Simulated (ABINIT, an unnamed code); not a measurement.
## Barium (Im-3m): electron-phonon coupling

Wanted: the coupling constant λ of Barium (Im-3m) at ambient pressure.

Main program and level: ABINIT 10.8.3; DFT PBE, scalar-relativistic, plane waves, PseudoDojo norm-conserving pseudopotentials.

The database entry behind the starting cell differs from later determinations by our own check (0.1 to 0.3 % short, probably kX units), so it need not match the best structure at ambient conditions.

### Step 1. Set-up

Symmetry: Im-3m, No. 229, cubic system. The conventional cell has a = 5.013 Å, b = 5.013 Å, c = 5.013 Å, α = 90.00°, β = 90.00°, γ = 90.00°. Nearest to Ba lie 8 Ba at 4.34 Å.

Coordinates:

```cif
data_structure
_symmetry_space_group_name_H-M 'P 1'
_symmetry_Int_Tables_number 1
_cell_length_a 4.3414
_cell_length_b 4.3414
_cell_length_c 4.3414
_cell_angle_alpha 109.471
_cell_angle_beta 109.471
_cell_angle_gamma 109.471
_cell_volume 62.99
loop_
_atom_site_label
_atom_site_type_symbol
_atom_site_fract_x
_atom_site_fract_y
_atom_site_fract_z
_atom_site_occupancy
Ba1 Ba 0.00000 0.00000 0.00000 1
```

### Step 2. A first look

A first run with smearing and empty bands tells whether the crystal has a gap, which decides between fixed occupations and smearing later on.

probe.abi reads:

```
# ground state
tolvrs 1.0d-08
prtden 1
prtwf 1

# basis, mesh and filling
ecut 21.5
ngkpt 6 6 6
nshiftk 1
shiftk 0.0 0.0 0.0
istwfk *1
occopt 7
tsmear 0.005
nband 11
nstep 100
diemac 9.0
prtebands 0
prtgsr 0

# cell and atoms
acell 8.204029311 8.204029311 8.204029311
rprim 
    -0.5773502692 0.5773502692 0.5773502692
    0.5773502692 -0.5773502692 0.5773502692
    0.5773502692 0.5773502692 -0.5773502692
ntypat 1
znucl 56
natom 1
typat 1
xred 
    0.0 0.0 0.0
pp_dirpath "./pseudo"
pseudos "Ba.upf"
```

Command:

```bash
> OMP_NUM_THREADS=1 mpirun -n 4 abinit probe.abi > probe.log
```

Numbers of over 12 decimals in the logs are rounded to 6 here.

probe.abo, the main output file:

```text
[banners, grids, parts of the stress and lines that vanish by symmetry left out]
- input  file    -> probe.abi
- output file    -> probe.abo
- root for input  files -> probei
[...]
Symmetries : space group Im -3 m (#229); Bravais cI (body-center cubic)
[...]
mpw =        2038          nfft =       46656          nkpt =          16
[...]
== DATASET  1 ==================================================================
[...]
cutoff_energies: {ecut:  21.5, pawecutdg:  -1.0, }
[...]
ETOT  1  -28.084384708200    -2.808E+01 1.836E-02 5.686E-01
 ETOT  2  -28.090067452755    -5.683E-03 3.709E-04 5.658E-02
 ETOT  3  -28.090073048317    -5.596E-06 2.288E-04 2.593E-03
 ETOT  4  -28.090073414635    -3.663E-07 1.086E-04 1.243E-04
 ETOT  5  -28.090073430822    -1.619E-08 2.271E-05 2.687E-06
 ETOT  6  -28.090073431294    -4.723E-10 6.258E-05 1.395E-08
 ETOT  7  -28.090073431296    -1.695E-12 3.885E-06 2.732E-10
 At SCF step    7       vres2   =  2.73E-10 < tolvrs=  1.00E-08 =>converged.
[...]
sigma(1 1)= -4.99181302E-06  sigma(3 2)=  0.00000000E+00
  sigma(2 2)= -4.99181302E-06  sigma(3 1)=  0.00000000E+00
  sigma(3 3)= -4.99181302E-06  sigma(2 1)=  0.00000000E+00
[...]
convergence: {deltae: -1.695E-12, res2:  2.732E-10, residm:  3.885E-06, diffor: null, }
etotal    :  -2.80900734E+01
[...]
sigma(1 1)= -4.99181302E-06  sigma(3 2)=  0.00000000E+00
  sigma(2 2)= -4.99181302E-06  sigma(3 1)=  0.00000000E+00
  sigma(3 3)= -4.99181302E-06  sigma(2 1)=  0.00000000E+00
[...]
- sigma(1 1)= -1.46864210E-01  sigma(3 2)=  0.00000000E+00
- sigma(2 2)= -1.46864210E-01  sigma(3 1)=  0.00000000E+00
- sigma(3 3)= -1.46864210E-01  sigma(2 1)=  0.00000000E+00
[...]
fcart     -0.0000000000E+00 -0.0000000000E+00 -0.0000000000E+00
           strten     -4.9918130227E-06 -4.9918130227E-06 -4.9918130227E-06
================================================================================

[key lines of the parts left out:]
pressure_GPa:   1.4686E-01
```

The job ended after 3.1 s (4 MPI ranks of Arm Neoverse V2, shared host; 12 s of CPU time).

This step gave:

```
volume per atom   : 62.99 Å³
pressure          : 0.1469 GPa
gap on the k-mesh : 0 eV
```

No gap opens on this mesh, so smearing is kept; the printed pressure holds the stress of the finite basis too.

### Step 3. Relaxing the cell and atoms

The harmonic expansion needs vanishing forces, and a free crystal bears no stress, so cell and atoms are brought to rest. Stress is more sensitive to the basis than forces are: the last 3 Ha under the cutoff are smoothed with ecutsm, and the cutoff is raised above that of the later runs.

relax.abi reads:

```
# relaxation
ionmov 2
optcell 2
dilatmx 1.08
ntime 40
tolmxf 1.0d-05
tolvrs 1.0d-14
prtwf 0
prtden 0
chksymtnons 0

# basis, mesh and filling
ecut 28.0
ecutsm 3.0
ngkpt 8 8 8
nshiftk 1
shiftk 0.0 0.0 0.0
istwfk *1
occopt 7
tsmear 0.01
nband 11
nstep 100
diemac 1000000.0
prtebands 0
prtgsr 0

# cell and atoms
acell 8.204029311 8.204029311 8.204029311
rprim 
    -0.5773502692 0.5773502692 0.5773502692
    0.5773502692 -0.5773502692 0.5773502692
    0.5773502692 0.5773502692 -0.5773502692
ntypat 1
znucl 56
natom 1
typat 1
xred 
    0.0 0.0 0.0
pp_dirpath "./pseudo"
pseudos "Ba.upf"
```

Command:

```bash
> OMP_NUM_THREADS=1 mpirun -n 4 abinit relax.abi > relax.log
```

relax.abo, the main output file:

```text
[banners, grids, parts of the stress and lines that vanish by symmetry left out]
- input  file    -> relax.abi
- output file    -> relax.abo
- root for input  files -> relaxi
[...]
Symmetries : space group Im -3 m (#229); Bravais cI (body-center cubic)
[...]
mpw =        3812          nfft =       91125          nkpt =          29
[...]
== DATASET  1 ==================================================================
[...]
cutoff_energies: {ecut:  28.0, pawecutdg:  -1.0, }
[...]
ETOT  1  -28.084114932175    -2.808E+01 3.628E-02 1.016E+00
 ETOT  2  -28.090997422948    -6.882E-03 3.071E-03 1.131E-01
 ETOT  3  -28.091002379111    -4.956E-06 5.633E-04 5.423E-03
 ETOT  4  -28.091002723292    -3.442E-07 3.139E-04 3.995E-04
 ETOT  5  -28.091002746249    -2.296E-08 9.460E-05 8.929E-06
[...]
At SCF step   10       vres2   =  1.43E-15 < tolvrs=  1.00E-14 =>converged.
[...]
sigma(1 1)= -2.71784900E-06  sigma(3 2)=  0.00000000E+00
  sigma(2 2)= -2.71784900E-06  sigma(3 1)=  0.00000000E+00
  sigma(3 3)= -2.71784900E-06  sigma(2 1)=  0.00000000E+00
[...]
convergence: {deltae:  1.847E-13, res2:  1.433E-15, residm:  1.816E-05, diffor: null, }
etotal    :  -2.80910027E+01
[...]
ETOT  1  -28.091002973858    -2.809E+01 5.935E-06 7.497E-04
[...]
At SCF step    8       vres2   =  1.60E-16 < tolvrs=  1.00E-14 =>converged.
[...]
sigma(1 1)= -2.64333936E-06  sigma(3 2)=  0.00000000E+00
  sigma(2 2)= -2.64333936E-06  sigma(3 1)=  0.00000000E+00
  sigma(3 3)= -2.64333936E-06  sigma(2 1)=  0.00000000E+00
[...]
convergence: {deltae:  1.350E-13, res2:  1.605E-16, residm:  1.361E-07, diffor: null, }
etotal    :  -2.80910030E+01
[...]
ETOT  1  -28.090941092623    -2.809E+01 1.035E-06 9.680E-01
[...]
ETOT  8  -28.091007961119    -8.029E-13 4.408E-09 2.071E-13
 ETOT  9  -28.091007961119    -1.350E-13 5.405E-09 1.243E-15
 At SCF step    9       vres2   =  1.24E-15 < tolvrs=  1.00E-14 =>converged.
[...]
sigma(1 1)= -1.59932389E-08  sigma(3 2)=  0.00000000E+00
  sigma(2 2)= -1.59932389E-08  sigma(3 1)=  0.00000000E+00
  sigma(3 3)= -1.59932389E-08  sigma(2 1)=  0.00000000E+00
[...]
convergence: {deltae: -1.350E-13, res2:  1.243E-15, residm:  5.405E-09, diffor: null, }
etotal    :  -2.80910080E+01
[...]
At Broyd/MD step   3, gradients are converged :
[...]
sigma(1 1)= -1.59932389E-08  sigma(3 2)=  0.00000000E+00
  sigma(2 2)= -1.59932389E-08  sigma(3 1)=  0.00000000E+00
  sigma(3 3)= -1.59932389E-08  sigma(2 1)=  0.00000000E+00
[...]
- sigma(1 1)= -4.70537333E-04  sigma(3 2)=  0.00000000E+00
- sigma(2 2)= -4.70537333E-04  sigma(3 1)=  0.00000000E+00
- sigma(3 3)= -4.70537333E-04  sigma(2 1)=  0.00000000E+00
[...]
fcart     -0.0000000000E+00 -0.0000000000E+00 -0.0000000000E+00
           strten     -1.5993238868E-08 -1.5993238867E-08 -1.5993238866E-08
================================================================================

[key lines of the parts left out:]
pressure_GPa:   4.7054E-04
Total energy (etotal) [Ha]= -2.80910079611189E+01
```

Elapsed: 27 s, on 4 MPI ranks.

The steps of the relaxation:

| step | energy less that of the first step (eV) | largest force (eV/Å) | volume (Å³) |
| --- | --- | --- | --- |
| 1 | 0.0000 | 0.0000 | 62.99 |
| 2 | 0.0000 | 0.0000 | 63.00 |
| 3 | -0.0001 | 0.0000 | 63.56 |

| conventional cell, symmetrised | before | after | change |
| --- | --- | --- | --- |
| a (Å) | 5.013 | 5.028 | +0.3 % |
| b (Å) | 5.013 | 5.028 | +0.3 % |
| c (Å) | 5.013 | 5.028 | +0.3 % |
| volume (Å³/atom) | 62.99 | 63.56 | +0.9 % |

Final coordinates:

```xyz
1
Lattice="-2.5140 2.5140 2.5140 2.5140 -2.5140 2.5140 2.5140 2.5140 -2.5140" Properties=species:S:1:pos:R:3 pbc="T T T"
Ba    0.0000    0.0000    0.0000
```

This step gave:

| Property | Result |
| --- | --- |
| volume per atom | 63.56 Å³ |
| pressure | 4.71e-4 GPa |

The volume changes by +0.9 % in this run and stands +0.9 % from the first cell.

### Step 4. Self-consistent run for the response

The response is built on these wavefunctions, so the potential is converged far more tightly than an energy would need. Smearing stays on, as the first look found no gap above 0.3 eV.

gs.abi reads:

```
# ground state
tolvrs 1.0d-16
prtden 1
prtwf 1

# basis, mesh and filling
ecut 21.5
ngkpt 8 8 8
nshiftk 1
shiftk 0.0 0.0 0.0
istwfk *1
occopt 7
tsmear 0.01
nband 11
nstep 100
diemac 1000000.0
prtebands 0
prtgsr 0

# cell and atoms
acell 8.228642739 8.228642739 8.228642739
rprim 
    -0.5773502692 0.5773502692 0.5773502692
    0.5773502692 -0.5773502692 0.5773502692
    0.5773502692 0.5773502692 -0.5773502692
ntypat 1
znucl 56
natom 1
typat 1
xred 
    0.0 0.0 0.0
pp_dirpath "./pseudo"
pseudos "Ba.upf"
```

Command:

```bash
> OMP_NUM_THREADS=1 mpirun -n 4 abinit gs.abi > gs.log
```

gs.abo, the main output file:

```text
[banners, grids, parts of the stress and lines that vanish by symmetry left out]
- input  file    -> gs.abi
- output file    -> gs.abo
- root for input  files -> gsi
[...]
Symmetries : space group Im -3 m (#229); Bravais cI (body-center cubic)
[...]
mpw =        2093          nfft =       46656          nkpt =          29
[...]
== DATASET  1 ==================================================================
[...]
cutoff_energies: {ecut:  21.5, pawecutdg:  -1.0, }
[...]
ETOT  1  -28.085346124114    -2.809E+01 2.181E-02 5.713E-01
 ETOT  2  -28.090987154414    -5.641E-03 1.282E-03 6.140E-02
 ETOT  3  -28.090993192042    -6.038E-06 2.511E-04 3.796E-03
 ETOT  4  -28.090993631157    -4.391E-07 1.423E-04 2.221E-04
 ETOT  5  -28.090993657350    -2.619E-08 1.954E-05 4.295E-06
[...]
ETOT 10  -28.090993658046     5.116E-13 3.541E-06 9.143E-16
 ETOT 11  -28.090993658047    -4.192E-13 5.503E-06 3.676E-18
 At SCF step   11       vres2   =  3.68E-18 < tolvrs=  1.00E-16 =>converged.
[...]
sigma(1 1)=  2.78173328E-07  sigma(3 2)=  0.00000000E+00
  sigma(2 2)=  2.78173328E-07  sigma(3 1)=  0.00000000E+00
  sigma(3 3)=  2.78173328E-07  sigma(2 1)=  0.00000000E+00
[...]
convergence: {deltae: -4.192E-13, res2:  3.676E-18, residm:  5.503E-06, diffor: null, }
etotal    :  -2.80909937E+01
[...]
sigma(1 1)=  2.78173328E-07  sigma(3 2)=  0.00000000E+00
  sigma(2 2)=  2.78173328E-07  sigma(3 1)=  0.00000000E+00
  sigma(3 3)=  2.78173328E-07  sigma(2 1)=  0.00000000E+00
[...]
- sigma(1 1)=  8.18414187E-03  sigma(3 2)=  0.00000000E+00
- sigma(2 2)=  8.18414187E-03  sigma(3 1)=  0.00000000E+00
- sigma(3 3)=  8.18414187E-03  sigma(2 1)=  0.00000000E+00
[...]
fcart     -0.0000000000E+00 -0.0000000000E+00 -0.0000000000E+00
           strten      2.7817332796E-07  2.7817332796E-07  2.7817332796E-07
================================================================================

[key lines of the parts left out:]
pressure_GPa:  -8.1841E-03
```

The job ended after 6 s (4 MPI ranks).

Numbers from this step:

```
pressure : -0.008184 GPa
```

The cell stands at -0.0082 GPa, close enough for phonons.

[end of part 1 of 6]

[Host names and launcher messages were left out of these logs when they were recorded.]

[Logs are printed without paths, hosts, clocks, repeated set-up lines and the standing remarks that a program may print on its own settings, such as how far it seeks lower states.]

[Hosts, paths, dates, database ids (printed as entryN), source tags and the programs' standing remarks are cut or masked in the printed files.]
